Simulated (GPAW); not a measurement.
Computed results, one entry a study.

Optical response of MgTe. It takes space group F-43m (No. 216, cubic). The conventional cell has a = 6.464 Å, b = 6.464 Å, c = 6.464 Å, α = 90.00°, β = 90.00°, γ = 90.00°. Te has 4 Mg at 2.80 Å nearest. Nearest to Mg lie 4 Te at 2.80 Å. Farther neighbours and most contacts between anions are not listed. The calculation used DFT, PBE, plane-wave PAW (GPAW data sets), scalar-relativistic, RPA, optical limit (and 2 further levels or steps) in GPAW 26.7.0, with response mesh 9×9×9, line width 0.1 eV, local field cutoff 60 eV, cutoff 500 eV, RPA kernel in one of its runs. The electronic dielectric constant ε∞, mean over x, y and z (by symmetry where fewer were run) (RPA) is 4.94. The main peak of Im epsilon, first axis is 4.69 eV. The centre of weight of the strongest loss peak in the window, first axis is 12.9 eV. It took 3 runs, 73 s in all on 1 thread of Arm Neoverse V2, shared host (the runs of this entry). At this level (PBE, RPA) MgTe has ε∞ = 4.94 and n = 2.25 at 1550 nm, and Im ε peaks at 4.7 eV. On the mesh the gap is 2.43 eV and the least direct gap 2.43 eV. Excitons and phonon-assisted transitions are missing; PBE gaps are as a rule too small, which pulls the onset down and ε∞ up. Distinct maxima of Im ε, read by a parabola through the highest points, lie at 4.20 eV (9.0), 4.69 eV (11), 5.62 eV (6.7) and 6.73 eV (5.7). Spin-orbit coupling is left out although heavy atoms are present.

[Hosts, paths, dates, database ids (printed as entryN), source tags and the programs' standing remarks are cut or masked in the printed files.]
